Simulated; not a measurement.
# The substitutional impurity Mo_B in BP (F-43m) at charge −1

Wanted: the geometry of Mo_B at charge −1 in BP (F-43m), and the states that it brings. We take a cell of 54 host atoms with 1 B taken out and 1 Mo put in.

Program: an electronic-structure code. Level of theory: plane-wave PAW DFT, r2SCAN; relaxation and single points of a defect supercell at fixed charge in a uniform background. Results are calculated unless marked as measured.

## Step 1: The starting structure

The cell holds 54 atoms: 26 B, 27 P and 1 Mo. Cell: a = 9.623 Å, b = 9.623 Å, c = 9.623 Å, α = 60.0°, β = 60.0°, γ = 60.0°. It derives from BP (space group F-43m). Nearest the centre at fractional (0.667, 0.333, 0.667): Mo47 at 0.00 Å, P22 at 1.96 Å, P40 at 1.96 Å, P24 at 1.96 Å, P28 at 1.96 Å, B41 at 3.21 Å, B35 at 3.21 Å, B29 at 3.21 Å. The cell carries charge −1.

The host's dielectric constants go in as inputs: 9.31 for the electrons alone, 9.42 with the ions, computed on the host (DFPT, PBEsol, on the r2SCAN cell), and a cell off the functional's own equilibrium shifts the ionic part.

The cell's shortest repeat is 9.6 Å.

## Step 2: Geometry, r2SCAN

Each atom starts 0.05 Å or so off its site in a random direction: a symmetric start keeps its symmetry, and would miss off-centre moves and Jahn–Teller distortions. Forces are taken on a 2×2×2 shifted mesh. The cell holds 1 electron more than the neutral one, with a uniform background that keeps it neutral on the whole.

Contents of qm1.relax/input.yaml:

```yaml
crystal:
  lattice:
    - [0.0, 6.80455623, 6.80455623]
    - [6.80455623, 0.0, 6.80455623]
    - [6.80455623, 6.80455623, 0.0]
  atoms:
    - { symbol: B, position: [0.0, 0.0, 0.0] }
    - { symbol: P, position: [0.25, 0.25, 0.25] }
    - { symbol: B, position: [0.0, 0.0, 0.33333333] }
    - { symbol: P, position: [0.25, 0.25, 0.58333333] }
    - { symbol: B, position: [0.0, 0.0, 0.66666667] }
    - { symbol: P, position: [0.25, 0.25, 0.91666667] }
    - { symbol: B, position: [0.0, 0.33333333, 0.0] }
    - { symbol: P, position: [0.25, 0.58333333, 0.25] }
    - { symbol: B, position: [0.0, 0.33333333, 0.33333333] }
    - { symbol: P, position: [0.25, 0.58333333, 0.58333333] }
    - { symbol: B, position: [0.0, 0.33333333, 0.66666667] }
    - { symbol: P, position: [0.25, 0.58333333, 0.91666667] }
    - { symbol: B, position: [0.0, 0.66666667, 0.0] }
    - { symbol: P, position: [0.25, 0.91666667, 0.25] }
    - { symbol: B, position: [0.0, 0.66666667, 0.33333333] }
    - { symbol: P, position: [0.25, 0.91666667, 0.58333333] }
    - { symbol: B, position: [0.0, 0.66666667, 0.66666667] }
    - { symbol: P, position: [0.25, 0.91666667, 0.91666667] }
    - { symbol: B, position: [0.33333333, 0.0, 0.0] }
    - { symbol: P, position: [0.58333333, 0.25, 0.25] }
    - { symbol: B, position: [0.33333333, 0.0, 0.33333333] }
    - { symbol: P, position: [0.58333333, 0.25, 0.58333333] }
    - { symbol: B, position: [0.33333333, 0.0, 0.66666667] }
    - { symbol: P, position: [0.58333333, 0.25, 0.91666667] }
    - { symbol: B, position: [0.33333333, 0.33333333, 0.0] }
    - { symbol: P, position: [0.58333333, 0.58333333, 0.25] }
    - { symbol: B, position: [0.33333333, 0.33333333, 0.33333333] }
    - { symbol: P, position: [0.58333333, 0.58333333, 0.58333333] }
    - { symbol: B, position: [0.33333333, 0.33333333, 0.66666667] }
    - { symbol: P, position: [0.58333333, 0.58333333, 0.91666667] }
    - { symbol: B, position: [0.33333333, 0.66666667, 0.0] }
    - { symbol: P, position: [0.58333333, 0.91666667, 0.25] }
    - { symbol: B, position: [0.33333333, 0.66666667, 0.33333333] }
    - { symbol: P, position: [0.58333333, 0.91666667, 0.58333333] }
    - { symbol: B, position: [0.33333333, 0.66666667, 0.66666667] }
    - { symbol: P, position: [0.58333333, 0.91666667, 0.91666667] }
    - { symbol: B, position: [0.66666667, 0.0, 0.0] }
    - { symbol: P, position: [0.91666667, 0.25, 0.25] }
    - { symbol: B, position: [0.66666667, 0.0, 0.33333333] }
    - { symbol: P, position: [0.91666667, 0.25, 0.58333333] }
    - { symbol: B, position: [0.66666667, 0.0, 0.66666667] }
    - { symbol: P, position: [0.91666667, 0.25, 0.91666667] }
    - { symbol: B, position: [0.66666667, 0.33333333, 0.0] }
    - { symbol: P, position: [0.91666667, 0.58333333, 0.25] }
    - { symbol: B, position: [0.66666667, 0.33333333, 0.33333333] }
    - { symbol: P, position: [0.91666667, 0.58333333, 0.58333333] }
    - { symbol: Mo, position: [0.66666667, 0.33333333, 0.66666667] }
    - { symbol: P, position: [0.91666667, 0.58333333, 0.91666667] }
    - { symbol: B, position: [0.66666667, 0.66666667, 0.0] }
    - { symbol: P, position: [0.91666667, 0.91666667, 0.25] }
    - { symbol: B, position: [0.66666667, 0.66666667, 0.33333333] }
    - { symbol: P, position: [0.91666667, 0.91666667, 0.58333333] }
    - { symbol: B, position: [0.66666667, 0.66666667, 0.66666667] }
    - { symbol: P, position: [0.91666667, 0.91666667, 0.91666667] }
  host:
    repeats: [3, 3, 3]
    atoms:
      - { symbol: B, position: [0.0, 0.0, 0.0] }
      - { symbol: P, position: [0.75, 0.75, 0.75] }
total_charge: -1
basis:
  ecutwfc: 500
  xc_grid: 2
hamiltonian:
  xc: r2scan
  pseudopotentials: { kind: paw, paw: { folder: soft_1 } }
kpoints:
  mp_grid: { grid: [2, 2, 2], shift: [0.5, 0.5, 0.5] }
scf:
  occupations: { method: fixed }
  max_iter: 100
output:
  forces: true
  charged_corrections:
    epsilon: 9.31
    static_epsilon: 9.42
    defect_position: [0.666667, 0.333333, 0.666667]
relax:
  f_tol: 0.02
  max_steps: 80
  random_displacement: { amplitude: 0.05, seed: 264 }
checkpoint:
  write: "../qm1.relax.run"
  compress: false
  write_wavefunctions: true
  write_every: 100000
```

The run is started by

```console
$ dft run input.yaml --threads 4 --pin off --max-ram 7536MiB --backend cpu --events-out ev --progress --plain --runs-dir out
```

Numbers of over 12 decimals in the logs are rounded to 6 here.

The log of the run:

```text
[... repeated set-up lines and file paths are left out, and long positions are rounded to six places ...]
Engine: dft, aarch64-unknown-linux-gnu
Pseudopotentials: kind: paw
Pseudopotential: B, paw, valence charge 3, recommended cutoff 500 eV (meta_gga), soft_1/B.paw
Pseudopotential: P, paw, valence charge 5, recommended cutoff 500 eV (meta_gga), soft_1/P.paw
Pseudopotential: Mo, paw, valence charge 14, recommended cutoff 500 eV (meta_gga), soft_1/Mo.paw
Functional definition: r2SCAN
  parameter k0 = 0.174
  parameter k1 = 0.065
  parameter a1 = 4.9479
  exchange = r2scan_x(k0 = k0, k1 = k1, a1 = a1)
  correlation = r2scan_c
Crystal: 54 atoms, lattice volume = 630.129 Å³
Basis set: ecut = 500 eV, 16049 PW (Γ), exchange–correlation on 144×144×144 points (8 copies of the dense FFT grid, shifted against one another)
Bands: 168, of which v1, the nominal top of the filled ones, is band 114 counted from 1 (113 counted from 0)
Symmetry: 1 space group operations
k-points: 4 of 8 (time reversal used)
Non-local potential: B, projectors of the file, l = 0: 2, l = 1: 2, l = 2: 1
Non-local potential: P, projectors of the file, l = 0: 2, l = 1: 2, l = 2: 1
Non-local potential: Mo, projectors of the file, l = 0: 3, l = 1: 2, l = 2: 2, l = 3: 1
PAW form: soft (Blöchl's): semilocal exchange-correlation on the pseudo side does not see the compensation charge
PAW frozen core: B, regenerated for the run's functional (the file was generated under x = pbe(κ = 0.804, μ = 0.219515), c = pbe(β = 0.066725))
PAW frozen core: P, regenerated for the run's functional (the file was generated under x = pbe(κ = 0.804, μ = 0.219515), c = pbe(β = 0.066725))
PAW frozen core: Mo, regenerated for the run's functional (the file was generated under x = pbe(κ = 0.804, μ = 0.219515), c = pbe(β = 0.066725))
PAW one-centre angular grid: B, 302 points (default); XC on 223 of its mesh's 2233 points in the sphere
PAW one-centre angular grid: P, 302 points (default); XC on 160 Gauss nodes
PAW one-centre angular grid: Mo, 590 points (default); XC on 160 Gauss nodes
Initial density: superposition of atomic densities (chi_scale 0.1, normalization cell, long waves kept (reshape's long-wave potential 0.02 eV rms))
Initial wavefunctions: pseudopotential atomic-orbital guess
Functional: x = r2scan, c = r2scan; τ floored in thin density (d = 2e-4 eV/Å³)
SCF iter   1: F=—  HF=-29550.032317 eV  |F-HF|=—  |Δ(HF+E_count)|=         —  Δρ=8.59e-2  dr2=5.06e1  dr2_τ=5.98e0  ethr=3.10e-3  ⟨swp⟩=6.0  Hψ=2400  notcnv=0  defer=204
preconditioner: auto → Resta (q_TF=auto, 2.303 Å⁻¹)  ε∞=4.6  [insulator: Δε(μ)=1.665 eV  Ē_g=11.529 eV  n_scr=136 (ndim 8)  ℏωp=21.9 eV  f_vac=0.000  ε∞_Penn≈4.6]
SCF iter   2: F=—  HF=-29541.066453 eV  |F-HF|=—  |Δ(HF+E_count)|=    8.97e0  Δρ=4.34e-2  dr2=1.13e1  dr2_τ=2.55e-1  ethr=3.10e-3  ⟨swp⟩=3.0  Hψ=1201  notcnv=0  defer=201
SCF iter   3: F=—  HF=-29539.996154 eV  |F-HF|=—  |Δ(HF+E_count)|=    1.07e0  Δρ=8.73e-3  dr2=5.83e-1  dr2_τ=3.79e-2  ethr=3.10e-3  ⟨swp⟩=2.8  Hψ=915  notcnv=0  defer=201
SCF iter   4: F=—  HF=-29540.034082 eV  |F-HF|=—  |Δ(HF+E_count)|=   3.79e-2  Δρ=4.21e-3  dr2=2.43e-1  dr2_τ=3.07e-2  ethr=2.56e-4  ⟨swp⟩=3.8  Hψ=967  notcnv=0  defer=208
SCF iter   5: F=—  HF=-29540.000905 eV  |F-HF|=—  |Δ(HF+E_count)|=   3.32e-2  Δρ=1.27e-3  dr2=7.05e-3  dr2_τ=6.68e-4  ethr=1.06e-4  ⟨swp⟩=3.0  Hψ=1178  notcnv=0  defer=208
SCF iter   6: F=—  HF=-29540.003506 eV  |F-HF|=—  |Δ(HF+E_count)|=   2.60e-3  Δρ=2.14e-4  dr2=2.52e-4  dr2_τ=2.20e-5  ethr=3.09e-6  ⟨swp⟩=3.2  Hψ=1166  notcnv=0  defer=208
SCF iter   7: F=—  HF=-29540.003596 eV  |F-HF|=—  |Δ(HF+E_count)|=   8.96e-5  Δρ=4.15e-5  dr2=1.12e-5  dr2_τ=7.01e-7  ethr=1.11e-7  ⟨swp⟩=2.2  Hψ=883  notcnv=0  defer=208
SCF iter   8: F=-29540.003597 eV  HF=-29540.003597 eV  |F-HF|=5.59e-7  |Δ(HF+E_count)|=   1.59e-6  Δρ=8.30e-6  dr2=8.58e-7  dr2_τ=6.26e-8  ethr=4.39e-9  ⟨swp⟩=5.0  Hψ=2010  notcnv=0
SCF 1 converged in 8 iterations: F = -29540.003597 eV  dr2 = 8.58e-7
  greatest PAW one-centre occupation: 1.000 electrons in one spin orbital (limit 2), on the Mo atom at site 46 (counted from 0), in its partial waves of l = 1
relax step   1: F+E_penalty+E_count = -29540.00359694 eV  Δ(F+E_penalty+E_count) = +0.000e0 eV  max|allowed force component| = 7.534e0 eV/Å  Δτ_max = 0.0000 Å  (8 SCF iters, dr2 threshold 1.00e-5 eV, accepted)
[... the SCF cycles and remarks between the steps are left out from here to the last step ...]
relax step   2: F+E_penalty+E_count = -29545.02872386 eV  Δ(F+E_penalty+E_count) = -5.025e0 eV  max|allowed force component| = 1.499e0 eV/Å  Δτ_max = 0.1949 Å  (6 SCF iters, dr2 threshold 1.00e-4 eV, accepted)
relax step   3: F+E_penalty+E_count = -29545.78832029 eV  Δ(F+E_penalty+E_count) = -7.596e-1 eV  max|allowed force component| = 1.865e-1 eV/Å  Δτ_max = 0.0919 Å  (6 SCF iters, dr2 threshold 1.00e-4 eV, accepted)
relax step   4: F+E_penalty+E_count = -29545.79555064 eV  Δ(F+E_penalty+E_count) = -7.230e-3 eV  max|allowed force component| = 4.303e-2 eV/Å  Δτ_max = 0.0116 Å  (5 SCF iters, dr2 threshold 2.17e-6 eV, accepted)
SCF iter   1: F=—  HF=-29545.795717 eV  |F-HF|=—  |Δ(HF+E_count)|=         —  Δρ=2.28e-4  dr2=2.70e-4  dr2_τ=9.45e-4  ethr=2.34e-6  ⟨swp⟩=5.0  Hψ=1352  notcnv=0  defer=208
SCF iter   2: F=—  HF=-29545.796160 eV  |F-HF|=—  |Δ(HF+E_count)|=   4.43e-4  Δρ=1.30e-4  dr2=7.81e-5  dr2_τ=8.09e-6  ethr=1.18e-7  ⟨swp⟩=3.0  Hψ=1168  notcnv=0  defer=207
SCF iter   3: F=—  HF=-29545.795926 eV  |F-HF|=—  |Δ(HF+E_count)|=   2.34e-4  Δρ=6.98e-5  dr2=3.11e-5  dr2_τ=2.74e-6  ethr=3.43e-8  ⟨swp⟩=3.0  Hψ=947  notcnv=0  defer=204
SCF iter   4: F=—  HF=-29545.795927 eV  |F-HF|=—  |Δ(HF+E_count)|=   1.25e-6  Δρ=1.09e-5  dr2=7.79e-7  dr2_τ=8.20e-8  ethr=1.36e-8  ⟨swp⟩=3.0  Hψ=947  notcnv=0  defer=204
SCF iter   5: F=-29545.795928 eV  HF=-29545.795928 eV  |F-HF|=1.85e-8  |Δ(HF+E_count)|=   1.61e-7  Δρ=3.16e-6  dr2=5.45e-8  dr2_τ=3.76e-9  ethr=4.39e-11  ⟨swp⟩=3.5  Hψ=2297  notcnv=0
SCF 5 converged in 5 iterations: F = -29545.795928 eV  dr2 = 5.45e-8
relax step   5: F+E_penalty+E_count = -29545.79592757 eV  Δ(F+E_penalty+E_count) = -3.769e-4 eV  max|allowed force component| = 9.891e-3 eV/Å  Δτ_max = 0.0035 Å  (5 SCF iters, accepted)
NSCF: frozen V_eff on 4 k-points
the band table was solved once a step of the walk had ended and its energy, with any forces and stress, was formed, with the checks that follow a solve (4052 applications of the Hamiltonian). They found nothing against the state; [...]
iter 1 solved again at ethr=2.40e-11 eV; its pass at ethr=3.10e-3 eV (dr2=5.47e-8 eV) is discarded
SCF iter   1: F=—  HF=-29545.795928 eV  |F-HF|=—  |Δ(HF+E_count)|=         —  Δρ=3.16e-6  dr2=5.46e-8  dr2_τ=3.76e-9  ethr=2.40e-11  ⟨swp⟩=1.0  Hψ=1880  notcnv=0
SCF iter   2: F=-29545.795928 eV  HF=-29545.795928 eV  |F-HF|=9.28e-9  |Δ(HF+E_count)|=   1.83e-8  Δρ=1.97e-6  dr2=2.09e-8  dr2_τ=1.01e-9  ethr=2.40e-11  ⟨swp⟩=5.0  Hψ=1654  notcnv=0
SCF 6 converged in 2 iterations: F = -29545.795928 eV  dr2 = 2.09e-8
NSCF: frozen V_eff on 4 k-points
the band table was solved once a step of the walk had ended and its energy, with any forces and stress, was formed, with the checks that follow a solve (2508 applications of the Hamiltonian). They found nothing against the state; [...]
SCF converged after 2 iterations
Free energy (F): -29545.795928 eV
Harris-Foulkes:  -29545.795928 eV  (|F-HF|=9.28e-9)
Internal energy: -29545.795928 eV  (E = F + TS)
E sigma→0 (E₀):  -29545.795928 eV
Fermi energy:    10.670930 eV
--- Per-component energies (eV) ---
  E_band       = 397.637045
  E_kinetic    = 3684.640500
  E_local      = -3309.027428  (includes V_loc(G=0)·N_el)
  E_nonlocal   = 1201.804060
  E_hartree    = 1144.391721
  E_xc         = -2900.540103
  E_vxc        = -3176.989324  (∫ρ·V_xc dr)
  E_paw        = -20585.683707  (= ΣΔE_a)
  E_vpaw       = -441.225079  (= ΣTr[D̂ρ^β])
  E_aug_tail   = 0.000030  (compensation charges beyond the density's cutoff)
  E_vtau       = 149.648125  (kinetic-family band-sum trace: ∫τ·v_τ [+ j·A + Jᵃ·Aᵃ] dr)
  E_ewald      = -8778.227561
  E_core_change = -3.153439  (= ΣΔE_core)
  E_smearing   = -0.000000  (= −TS)
  E_closure    = 0.000000  (closes the sum)
  E_deformation_potential = -16.744675  (in the stress; not in F)
  Σ components = -29545.795928   (vs F -29545.795928, Δ=0.00e0)
--- Forces (eV/Å), atoms counted from 1 ---
  atom   1  B      0.00067938    -0.00046266    -0.00086265
  atom   2  P     -0.00014715    -0.00491194    -0.00105862
  [... 19 atoms left out ...]
  atom  22  P     -0.00463692    -0.00659061    -0.00993603
  [... 1 atom left out ...]
  atom  24  P      0.00086591     0.00306026     0.00301586
  atom  25  B     -0.00057535    -0.00036191     0.00011866
  [... 2 atoms left out ...]
  atom  28  P     -0.00091852    -0.00133723    -0.00576567
  atom  29  B      0.00194930    -0.00094948     0.00160346
  [... 5 atoms left out ...]
  atom  35  B      0.00210567    -0.00100542     0.00874836
  [... 4 atoms left out ...]
  atom  40  P     -0.00370578    -0.00011452     0.00570087
  atom  41  B      0.00037259     0.00134169     0.00106150
  [... 3 atoms left out ...]
  atom  45  B      0.00066814    -0.00033819     0.00517477
  [... 1 atom left out ...]
  atom  47  Mo    -0.00097603    -0.00308170    -0.00253906
  [... 7 atoms left out ...]
  max |Σ_I F_I| component: 2.20e-3 eV/Å
--- Charged-cell corrections in eV (Makov–Payne, q = -1.000 e, ε = 9.420) ---
  F (periodic)     = -29545.795928  (uncorrected; the corrections below are reported, never added to it)
  E_corr1          = +0.257494  (monopole, q²α_M/2εL)
  F Makov-Payne    = -29545.538433  (F + E_corr1; no measured alignment; for a localised charge, not one spread in a band: unchecked)
  no potential alignment in this run, which stands beside a crystal: run the host's input off dft write-host-input, and read the two finished runs by dft place-levels (neither reads a slab, a wire or a sheet, whose cell leaves a vacuum)
--- Band table (eV) ---
  k-point 0: bands = ["-50.5707", "-24.2621", "-24.2530", "-24.2526", [... 160 left out ...] "16.0599", "16.4234", "16.5413", "16.5414"]
  k-point 1: bands = ["-50.5707", "-24.2621", "-24.2530", "-24.2526", [... 160 left out ...] "15.9374", "16.0078", "16.0911", "16.1803"]
  [... further k-points left out ...]
--- Relaxed structure (5 steps of the walk, 5 accepted, 0 SCFs on fresh bases) ---
  F+E_penalty+E_count = -29545.79592757 eV   max|allowed force component| = 9.891e-3 eV/Å
  atoms:
    - { symbol: B, position: [0.000558, -0.000279, -0.000376] }
    - { symbol: P, position: [0.249816, 0.250397, 0.249026] }
    [... 19 atoms left out ...]
    - { symbol: P, position: [0.573936, 0.239522, 0.572961] }
    [... 1 atom left out ...]
    - { symbol: P, position: [0.574282, 0.239962, 0.944888] }
    - { symbol: B, position: [0.330047, 0.332517, 0.004671] }
    [... 2 atoms left out ...]
    - { symbol: P, position: [0.574347, 0.611477, 0.573399] }
    - { symbol: B, position: [0.329959, 0.332653, 0.666185] }
    [... 5 atoms left out ...]
    - { symbol: B, position: [0.330079, 0.671048, 0.666067] }
    [... 4 atoms left out ...]
    - { symbol: P, position: [0.945702, 0.239942, 0.573526] }
    - { symbol: B, position: [0.667087, -0.004445, 0.666173] }
    [... 3 atoms left out ...]
    - { symbol: B, position: [0.667067, 0.332663, 0.329015] }
    [... 1 atom left out ...]
    - { symbol: Mo, position: [0.666603, 0.332351, 0.665772] }
    [... 7 atoms left out ...]
```

The job ended after 2.7 min (4 threads of Arm Neoverse V1, shared host; peak memory 3.1 GiB).

Step by step:

```
step  energy less that of the first step (eV)  largest force component (eV/Å)
   1                                   0.0000                          7.5341
   2                                  -5.0251                          1.4995
   3                                  -5.7847                          0.1865
   4                                  -5.7920                          0.0430
   5                                  -5.7923                          0.0099
```

The atoms that moved most (Å, from the sites as typed, ahead of the random displacement, the mean shift of all atoms taken out):

```
atom      dx      dy      dz  length
 P22  -0.137  -0.137  -0.136   0.237
 P28   0.129  -0.131   0.129   0.225
 P24   0.129   0.128  -0.131   0.224
 P40  -0.130   0.129   0.128   0.223
 B25   0.031   0.007  -0.029   0.043
 B51   0.007  -0.029   0.031   0.043
  B5  -0.029   0.031   0.007   0.043
 B35   0.031  -0.028   0.007   0.042
```

The largest force component ends at 0.0099 eV/Å, within the tolerance of 0.02 eV/Å. The energy fell by 5.79 eV, counted from the randomly displaced start.

Neighbours of Mo47 at the end:

```
atom  distance (Å)
 P22         2.187
 P40         2.193
 P24         2.193
 P28         2.193
 B29         3.236
 B41         3.237
 B45         3.237
 B35         3.249
 B51         3.250
  B9         3.250
 B37         3.250
 B25         3.250
  B5         3.250
 B43         3.257
 B53         3.257
 B11         3.258
```

(Part 1 of 2 ends here.)

[Logs are printed without paths, hosts, clocks, repeated set-up lines and the standing remarks that a program may print on its own settings, such as how far it seeks lower states.]

[Hosts, paths, dates, database ids (printed as entryN), source tags and the programs' standing remarks are cut or masked in the printed files.]

[A defect's name tells the site on which it was built; relaxed atoms can leave that site.]

[For some hosts the program warned that the k-mesh of the response run may be too coarse for force constants and the static dielectric constant; such warnings are not shown here.]
